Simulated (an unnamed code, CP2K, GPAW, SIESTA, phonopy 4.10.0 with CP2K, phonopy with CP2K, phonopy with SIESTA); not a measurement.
# GaN (P6_3mc): zone-centre modes from displaced atoms

Is this structure of GaN (P6_3mc) stable at the zone centre, and do the programs agree?

Calculated with the unnamed code; DFT PBE, scalar-relativistic, plane waves, PAW (first level).

**Measured values to reproduce.**

“Vacancy defect in bulk and at (10overline10) surface of GaN: A combined first-principles theoretical and experimental analysis” (2017, arxiv:1710.05670) quotes from earlier work for GaN, wurtzite (bulk w-GaN, literature): lattice constant a (a, Expt. column of Table I) 3.189 Å; lattice constant c (c, Expt. column of Table I) 5.186 Å.

“On the origin of Blue Luminescence in Mg doped GaN” (2017, arxiv:1708.04036) quotes from earlier work for GaN, wurtzite (literature experimental value, sample not described, 2 K): band gap (band gap at 2 K) 3.51 eV [Literature value quoted for comparison without method or sample details; may be an …].

Most raw output is cut from this account.

The database entry behind the starting cell differs from later determinations by our own check (about 0.3 % short, ideal inner coordinate), so it need not match the best structure at ambient conditions.

### 1. Starting point

The structure is hexagonal, space group P6_3mc (No. 186). The conventional cell has a = 3.180 Å, b = 3.180 Å, c = 5.166 Å, α = 90.00°, β = 90.00°, γ = 120.00°. Ga has 4 N at 1.94 to 1.95 Å nearest. Nearest to N lie 4 Ga at 1.94 to 1.95 Å. Farther neighbours and most contacts between anions are not listed.

### 2. A first look

A cheap run with smearing and empty bands tells whether the crystal has a gap, which sets the smearing width and the k meshes later on.

The input, input.yaml:

```yaml
crystal:
  lattice:
    - [3.18, 0.0, 0.0]
    - [-1.59, 2.75396078, 0.0]
    - [0.0, 0.0, 5.166]
  atoms:
    - { symbol: Ga, position: [0.33333333, 0.66666667, 0.0] }
    - { symbol: Ga, position: [0.66666667, 0.33333333, 0.5] }
    - { symbol: "N", position: [0.33333333, 0.66666667, 0.375] }
    - { symbol: "N", position: [0.66666667, 0.33333333, 0.875] }
kpoints:
  mp_grid: { grid: [6, 6, 4] }
hamiltonian:
  xc: pbe
scf:
  occupations: { method: gaussian, width: 0.1 }
output:
  forces: true
  stress: true
  eigenvalues: true
```

Launch:

```bash
dft run input.yaml --threads 4 --pin off --max-ram 9216MiB --backend cpu --events-out ev --progress --plain --runs-dir out
```

The job ended after 6.7 s (4 threads of Intel Xeon Platinum 8488C (Sapphire Rapids), shared host; peak memory 0.47 GiB; 2.5 s of CPU time).

Numbers from this step:

```
pressure          : 7.278 GPa
gap on the k-mesh : 1.963 eV
volume per atom   : 11.31 Å³
```

A gap of 2.0 eV opens on this mesh, so the crystal is taken as an insulator; the start stands at 7.3 GPa.

### 3. Relaxation

Harmonic phonons need atoms free of forces, and the cell at zero pressure is wanted, so the reference level first brings cell and atoms to rest.

input.yaml, the sections that differ from step 2:

```yaml
kpoints:
  mp_grid: { grid: [9, 9, 6] }
scf:
  occupations: { method: gaussian, width: 0.02 }
output:
  forces: true
  stress: true
  eigenvalues: true
  write_density: true
  write_potential: true
  elf: true
  volumetric_format: npy
relax:
  adjacent_minimum: "off"
  f_tol: 0.005
  max_steps: 80
  cell: { stress_tol: 0.05 }
# crystal, hamiltonian: as in step 2
```

Elapsed: 7.7 s, on 4 threads; peak memory 0.57 GiB; 28 s of CPU time.

Relaxation path:

```csv
step,energy less that of the first step (eV),largest force component (eV/Å),pressure (GPa),volume (Å³)
1,0.0000,0.1371,7.30,45.24
2,-0.0297,0.0980,2.82,46.27
3,-0.0344,0.0458,0.13,46.95
4,-0.0345,0.0069,0.02,46.98
5,-0.0345,0.0001,0.00,46.98
6*,-0.0410,0.0003,0.19,46.98
7,-0.0409,0.0001,0.00,47.03
8*,-0.0411,0.0000,0.00,47.03
```

Relaxation steps marked * repeat the geometry before them on a plane-wave basis chosen anew for their cell, so energy and pressure can jump there.

Forces are held to the 12 operations that the run works with; a distortion that breaks them can't arise in this run.

```csv
"conventional cell, symmetrised",before,after,change
a (Å),3.180,3.218,+1.2 %
b (Å),3.180,3.218,+1.2 %
c (Å),5.166,5.243,+1.5 %
volume (Å³/atom),11.31,11.76,+4.0 %
```

The relaxed structure:

```xyz
4
Lattice="3.2184 0.0000 0.0000 -1.6092 2.7872 0.0000 0.0000 0.0000 5.2430" Properties=species:S:1:pos:R:3 pbc="T T T"
Ga    0.0000    1.8582   -0.0046
Ga    1.6092    0.9291    2.6169
N     0.0000    1.8582    1.9707
N     1.6092    0.9291    4.5922
```

Numbers from this step:

| Quantity | Value |
| --- | --- |
| pressure | 0.003201 GPa |
| gap on the k-mesh | 1.711 eV |
| volume per atom | 11.76 Å³ |

### 4. Tight relaxation

Linear response wants forces and stress near zero, so the relaxation is tightened. Mesh or smearing change with it, which can move the cell a little.

The input, input.yaml:

```yaml
crystal:
  lattice:
    - [3.2184103149, 0.0, 0.0]
    - [-1.6092051574, 2.7872250925, 0.0]
    - [0.0, 0.0, 5.2429748539]
  atoms:
    - { symbol: Ga, position: [0.3333333333, 0.6666666667, -0.0008688499] }
    - { symbol: Ga, position: [0.6666666667, 0.3333333333, 0.4991311501] }
    - { symbol: "N", position: [0.3333333333, 0.6666666667, 0.3758688499] }
    - { symbol: "N", position: [0.6666666667, 0.3333333333, 0.8758688499] }
kpoints:
  mp_grid: { grid: [9, 9, 6] }
hamiltonian:
  xc: pbe
scf:
  occupations: { method: fixed }
output:
  forces: true
  stress: true
  eigenvalues: true
relax:
  adjacent_minimum: "off"
  f_tol: 0.001
  max_steps: 60
  cell: { stress_tol: 0.01 }
```

It took 2 s on 4 threads; peak memory 0.55 GiB.

Little changed from the start: no atom moved by 0.005 Å and no cell edge by 0.1 %.

Numbers from this step:

```yaml
pressure: 0.001366 GPa
gap_on_the_k_mesh: 1.710 eV
```

The pressure is down to 0.001 GPa, small enough for phonons.

### 5. Linear response in the unnamed code

Linear response needs no supercell and no finite shift, so it serves as the reference. The response to a field is asked too, for the Born charges and infrared strengths.

The input, input.yaml:

```yaml
crystal:
  lattice:
    - [3.218372839, 0.0, 0.0]
    - [-1.6091864195, 2.7871926375, 0.0]
    - [0.0, 0.0, 5.2431525377]
  atoms:
    - { symbol: Ga, position: [0.3333333333, 0.6666666667, -0.0008644883] }
    - { symbol: Ga, position: [0.6666666667, 0.3333333333, 0.4991355117] }
    - { symbol: "N", position: [0.3333333333, 0.6666666667, 0.3758644883] }
    - { symbol: "N", position: [0.6666666667, 0.3333333333, 0.8758644883] }
kpoints:
  mp_grid: { grid: [9, 9, 6] }
hamiltonian:
  xc: pbe
scf:
  occupations: { method: fixed }
output:
  eigenvalues: true
phonons:
  method: dfpt
  dielectric: true
  rigid_motions: translations
```

Elapsed: 38 s, on 4 threads; peak memory 1.5 GiB.

Worked out from the results:

```
sum-rule residual before enforcement             : 4.83e-5 eV/Å²
miss of the charge sum rule                      : 0.002680 e
estimated error of the dielectric tensor         : 0.02461
estimated error of the Born charges              : 0.01810 e
highest optical zone-centre mode (no LO-TO term) : 656.2 cm⁻¹
lowest optical zone-centre mode                  : 136.2 cm⁻¹
mean high-frequency dielectric constant          : 6.016
largest Born charge in size (third of the trace) : 2.685 e
mean static dielectric constant                  : 10.88
highest mode moved by the LO-TO term             : 695.9 cm⁻¹
```

No LO-TO term; unit eigenvectors of the mass-weighted matrix. The modes at Γ (shares of kinetic energy by element, %):

```csv
mode,frequency (cm⁻¹),Ga %,N %
1,0.0,83,17
2,0.0,83,17
3,0.0,83,17
4,136.2,89,11
5,136.2,89,11
6,319.1,100,0
7,501.1,17,83
8,524.2,17,83
9,524.2,17,83
10,531.7,11,89
11,531.7,11,89
12,656.2,0,100
```

Displacements in mode 4 (136.2 cm⁻¹), the largest set to 1:
```
Ga1  0.00  1.00  0.00
Ga2  0.00 -1.00  0.00
N3   0.00 -0.80  0.00
N4   0.00  0.80  0.00
```

Displacements in mode 12 (656.2 cm⁻¹), the largest set to 1:
```
Ga1  0.00  0.00 -0.02
Ga2  0.00  0.00  0.02
N3   0.00  0.00  1.00
N4   0.00  0.00 -1.00
```

Transverse modes. Lines of the infrared spectrum (strongest = 100):

```csv
position (cm⁻¹),label,"IR intensity ((D/Å)²/amu), degenerate modes summed, relative"
136,E2,0.0
319,B1,0.0
501,A1,56
524,E1,100
532,E2,0.0
656,B1,0.0
```

The lowest optical mode at Γ lies at 136 cm⁻¹.

### 6. Atoms to rest in the given cell, GPAW PBE dzp

The cell is kept, and the atoms are brought to rest at this level, so that the force constants belong to its own geometry. Atomic orbitals (dzp) on a grid make a smaller and less complete basis than plane waves.

This step: DFT PBE, scalar-relativistic, numerical atomic orbitals (dzp), GPAW PAW setups (GPAW 26.7.0).

The input, relax.py:

```python
import os
import numpy as np
from ase.io import read, write
from gpaw import GPAW, FermiDirac
from ase.constraints import FixSymmetry
from ase.optimize import BFGS

def calculator(label):
    return GPAW(mode='lcao', basis='dzp', h=0.14, xc='PBE', kpts={'size': (9, 9, 6), 'gamma': True},
                occupations=FermiDirac(0.01), convergence={'density': 1e-7}, maxiter=200, txt=label + '.txt')

atoms = read('POSCAR')
atoms.set_constraint(FixSymmetry(atoms, symprec=1e-3))
atoms.calc = calculator('relax')
opt = BFGS(atoms, trajectory='relax.traj')
if not opt.run(fmax=0.002, steps=80):
    raise RuntimeError('relaxation not converged')
print('cell', atoms.cell.cellpar().round(4), 'volume per atom', round(atoms.get_volume() / len(atoms), 4))
```

The input, POSCAR:

```
Ga N 
 1.0000000000000000
     3.2183728390198172   -0.0000000000288673    0.0000000000000000
    -1.6091864194849090    2.7871926374554410   -0.0000000000000000
     0.0000000000000000    0.0000000000000000    5.2431525377207340
 Ga  N  
   2   2
Direct
  0.3333333333333333  0.6666666666666665 -0.0008644883178010
  0.6666666666666666  0.3333333333333334  0.4991355116821989
  0.3333333333333333  0.6666666666666665  0.3758644883178011
  0.6666666666666666  0.3333333333333334  0.8758644883178011
```

Launch:

```bash
mpirun -n 4 gpaw python relax.py
```

The run was cut off at its time limit.

The time allotted to this level ran out, so this level gives no phonons.

### 7. Relaxing the atoms, CP2K PBE DZVP-MOLOPT-SR-GTH

The cell is kept, and the atoms are brought to rest at this level, so that the force constants belong to its own geometry. Gaussian orbitals (DZVP-MOLOPT-SR-GTH) carry the states and a plane-wave grid the density; both limit the forces.

This step: DFT PBE, Gaussian and plane waves, DZVP-MOLOPT-SR-GTH basis, GTH pseudopotentials (CP2K 2026.2).

The input, relax.py:

```python
import os
import numpy as np
from ase.io import read, write
from ase.units import Rydberg
from ase.calculators.cp2k import CP2K
from ase.constraints import FixSymmetry
from ase.optimize import BFGS

INP = '''&FORCE_EVAL
 &DFT
  &XC
   &XC_FUNCTIONAL PBE
   &END
  &END
  &MGRID
   REL_CUTOFF 60
  &END
  &QS
   EPS_DEFAULT 1E-12
  &END
  &KPOINTS
   SCHEME MONKHORST-PACK 9 9 6
   GAMMA_CENTERED T
  &END
  &SCF
   EPS_SCF 2E-8
   SCF_GUESS ATOMIC
   ADDED_MOS 8
   &DIAGONALIZATION
   &END
   &MIXING
    METHOD BROYDEN_MIXING
    ALPHA 0.2
    NBUFFER 10
   &END
   &SMEAR
    METHOD FERMI_DIRAC
    ELECTRONIC_TEMPERATURE 300
   &END
  &END
 &END
&END'''

def calculator(label):
    return CP2K(command='mpirun -n 4 cp2k.psmp -s', label=label, xc=None, basis_set='DZVP-MOLOPT-SR-GTH', basis_set_file='BASIS_MOLOPT',
                potential_file='GTH_POTENTIALS', pseudo_potential='GTH-PBE', cutoff=1200 * Rydberg, max_scf=200,
                stress_tensor=False, print_level='MEDIUM', inp=INP)

atoms = read('POSCAR')
atoms.set_constraint(FixSymmetry(atoms, symprec=1e-3))
atoms.calc = calculator('relax')
opt = BFGS(atoms, trajectory='relax.traj')
if not opt.run(fmax=0.002, steps=80):
    raise RuntimeError('relaxation not converged')
print('cell', atoms.cell.cellpar().round(4), 'volume per atom', round(atoms.get_volume() / len(atoms), 4))
```

POSCAR is that of step 6.

Launch:

```bash
python relax.py
```

Hardly anything moved in the relaxation; the energy changed by under 0.2 meV an atom.

The free energy falls by 0.0 meV an atom, and the optimiser's largest gradient ends at 0.002 eV/Å.

### 8. Displaced cells, CP2K PBE DZVP-MOLOPT-SR-GTH

At the zone centre all cells move alike, so single atoms of the unit cell are moved, by 0.01 Å along the few directions that symmetry leaves unlike.

The input, forces.py:

```python
import os
import numpy as np
from ase.io import read, write
from ase.units import Rydberg
from ase.calculators.cp2k import CP2K
from glob import glob

INP = '''&FORCE_EVAL
 &DFT
  &XC
   &XC_FUNCTIONAL PBE
   &END
  &END
  &MGRID
   REL_CUTOFF 60
  &END
  &QS
   EPS_DEFAULT 1E-12
  &END
  &KPOINTS
   SCHEME MONKHORST-PACK 9 9 6
   GAMMA_CENTERED T
  &END
  &SCF
   EPS_SCF 2E-8
   SCF_GUESS ATOMIC
   ADDED_MOS 8
   &DIAGONALIZATION
   &END
   &MIXING
    METHOD BROYDEN_MIXING
    ALPHA 0.2
    NBUFFER 10
   &END
   &SMEAR
    METHOD FERMI_DIRAC
    ELECTRONIC_TEMPERATURE 300
   &END
  &END
 &END
&END'''

def calculator(label):
    return CP2K(command='mpirun -n 4 cp2k.psmp -s', label=label, xc=None, basis_set='DZVP-MOLOPT-SR-GTH', basis_set_file='BASIS_MOLOPT',
                potential_file='GTH_POTENTIALS', pseudo_potential='GTH-PBE', cutoff=1200 * Rydberg, max_scf=200,
                stress_tensor=False, print_level='MEDIUM', inp=INP)

forces = []
for name in sorted(glob('POSCAR-*')):
    atoms = read(name, format='vasp')
    atoms.calc = calculator(name.replace('POSCAR', 'disp'))
    forces.append(atoms.get_forces())
    print(name, 'energy', round(atoms.get_potential_energy(), 6), 'eV  largest force', round(float(abs(forces[-1]).max()), 5), 'eV/A', flush=True)
    atoms.calc.close()
np.save('forces.npy', np.array(forces))
```

The input, POSCAR:

```
Ga N 
 1.0000000000000000
     3.2183727978933327    0.0000000000000000    0.0000000000000000
    -1.6091863989466664    2.7871926018244269    0.0000000000000000
     0.0000000000000000    0.0000000000000000    5.2431524999999990
 Ga  N  
   2   2
Direct
  0.3333333333333333  0.6666666666666666 -0.0008241000000000
  0.6666666666666666  0.3333333333333333  0.4991759000000000
  0.3333333333333333  0.6666666666666666  0.3757898000000000
  0.6666666666666666  0.3333333333333333  0.8757898000000000
```

The input, displace.py:

```python
import phonopy
from phonopy.interface.calculator import read_crystal_structure, write_supercells_with_displacements

cell, info = read_crystal_structure('POSCAR', interface_mode='vasp')
ph = phonopy.Phonopy(cell, supercell_matrix=[1, 1, 1], primitive_matrix='P')
ph.generate_displacements(distance=0.01)
write_supercells_with_displacements('vasp', ph.supercell, ph.supercells_with_displacements)
ph.save('phonopy_disp.yaml')
print(len(ph.supercells_with_displacements), 'displaced supercells of', len(ph.supercell), 'atoms')
```

Launch:

```bash
python displace.py
python forces.py
```

Worked out from the results:

- net force left over, by displaced cell: 0.00152, 0.00697, 0.00574, 0.00417 eV/Å

The largest force components lie between 0.14 and 0.16 eV/Å.

### 9. From forces to phonons, CP2K PBE DZVP-MOLOPT-SR-GTH

Forces over shifts give the constants, symmetry fills in the rest, and the drift of the forces is removed so that the acoustic modes vanish at Γ.

The input, phonons.py:

```python
import numpy as np
import phonopy

ph = phonopy.load('phonopy_disp.yaml', produce_fc=False, is_nac=False)
f = np.load('forces.npy')
ph.forces = f - f.mean(axis=1, keepdims=True)
ph.produce_force_constants()
ph.symmetrize_force_constants()
ph.run_qpoints([[0, 0, 0]])
print('THz', np.round(ph.qpoints.frequencies[0], 3))
ph.set_irreps([0, 0, 0], degeneracy_tolerance=0.05)
ph.show_irreps()
```

Launch:

```bash
python phonons.py
```

Worked out from the results:

* highest optical zone-centre mode (no LO-TO term): 667.8 cm⁻¹
* lowest optical zone-centre mode: 131.7 cm⁻¹

No LO-TO term; unit eigenvectors of the mass-weighted matrix. Modes at Γ, with each element's share of the kinetic energy:

```csv
mode,frequency (cm⁻¹),Ga %,N %
1,0.0,83,17
2,0.0,83,17
3,0.0,83,17
4,131.7,89,11
5,131.7,89,11
6,322.3,100,0
7,511.6,17,83
8,534.0,17,83
9,534.0,17,83
10,543.7,11,89
11,543.7,11,89
12,667.8,0,100
```

The highest optical mode goes from 656 cm⁻¹ in the first level to 668 cm⁻¹ in the same cell.

### 10. The two compared: unnamed-code PBE and CP2K PBE DZVP-MOLOPT-SR-GTH 1200

Modes are matched by rank at each shared wavevector, so modes of unlike symmetry can be paired where their order differs.

Worked out from the results:

| Property | Result |
| --- | --- |
| root-mean-square difference | 9.27 cm⁻¹ |
| largest difference | 11.99 cm⁻¹ |

Mode numbers are those of the first run; the acoustic modes at Γ are left out. Frequencies side by side, by row:

```csv
q (reciprocal lattice),mode,unnamed-code PBE (cm⁻¹),CP2K PBE DZVP-MOLOPT-SR-GTH 1200 (cm⁻¹)
0 0 0,4,136.2,131.7
0 0 0,5,136.2,131.7
0 0 0,6,319.1,322.3
0 0 0,7,501.1,511.6
0 0 0,8,524.2,534
0 0 0,9,524.2,534
0 0 0,10,531.7,543.7
0 0 0,11,531.7,543.7
0 0 0,12,656.2,667.8
```

The largest difference on the solved modes is 12.0 cm⁻¹, 1.8 % of the first level's highest frequency, between 532 and 544 cm⁻¹ as paired by rank.

### 11. Atoms to rest in the given cell, SIESTA PBE DZP

The cell is kept, and the atoms are brought to rest at this level, so that the force constants belong to its own geometry. Strictly confined atomic orbitals (DZP) keep the basis small; forces then carry an error of the basis and a ripple from the real-space grid.

This step: DFT PBE, numerical atomic orbitals (DZP), PseudoDojo norm-conserving pseudopotentials converted to PSML (SIESTA 5.4.2).

The input, relax.py:

```python
import os
import numpy as np
from ase.io import read, write
from ase.units import Rydberg
from ase.calculators.siesta import Siesta
from ase.calculators.siesta.parameters import Species
from ase.constraints import FixSymmetry
from ase.optimize import BFGS

def calculator(label):
    return Siesta(label='siesta', directory=label, command='mpirun -n 4 siesta < PREFIX.fdf > PREFIX.out', xc='PBE', basis_set='DZP',
                  energy_shift=0.005 * Rydberg, mesh_cutoff=800 * Rydberg, spin='non-polarized', pseudo_path=os.path.abspath('pseudo'), symlink_pseudos=True,
                  species=[Species(symbol=e, basis_set='DZP', pseudopotential=e + '.psml') for e in ['Ga', 'N']],
                  fdf_arguments={'kgrid.MonkhorstPack': ['9 0 0 0.0', '0 9 0 0.0', '0 0 6 0.0'], 'SCF.DM.Tolerance': 1e-6, 'MaxSCFIterations': 200, 'SCF.MustConverge': True,
                                 'ElectronicTemperature': '0.01 eV', 'SCF.Mixer.Weight': 0.2, 'SCF.Mixer.History': 8, 'Diag.ParallelOverK': True,
                                 'Grid.CellSampling': ['0.5 0.5 0.0', '0.5 0.0 0.5', '0.0 0.5 0.5']})

atoms = read('POSCAR')
atoms.set_constraint(FixSymmetry(atoms, symprec=1e-3))
atoms.calc = calculator('relax')
opt = BFGS(atoms, trajectory='relax.traj')
if not opt.run(fmax=0.002, steps=80):
    raise RuntimeError('relaxation not converged')
print('cell', atoms.cell.cellpar().round(4), 'volume per atom', round(atoms.get_volume() / len(atoms), 4))
```

The input, POSCAR:

```
Ga N 
 1.0000000000000000
     3.2183728390198172   -0.0000000000288673    0.0000000000000000
    -1.6091864194849090    2.7871926374554410   -0.0000000000000000
     0.0000000000000000    0.0000000000000000    5.2431525377207340
 Ga  N  
   2   2
Direct
  0.3333333333333333  0.6666666666666665 -0.0008644883178010
  0.6666666666666666  0.3333333333333334  0.4991355116821989
  0.3333333333333333  0.6666666666666665  0.3758644883178011
  0.6666666666666666  0.3333333333333334  0.8758644883178011
```

Launch:

```bash
python relax.py
```

Hardly anything moved in the relaxation; the energy changed by under 0.2 meV an atom.

The free energy falls by 0.0 meV an atom, and the optimiser's largest gradient ends at 2.8e-4 eV/Å.

(Continued in part 2 of 2.)

[Host names and launcher messages were left out of these logs when they were recorded.]

[Logs are printed without paths, hosts, clocks, repeated set-up lines and the standing remarks that a program may print on its own settings, such as how far it seeks lower states.]

[Hosts, paths, dates, database ids (printed as entryN), source tags and the programs' standing remarks are cut or masked in the printed files.]
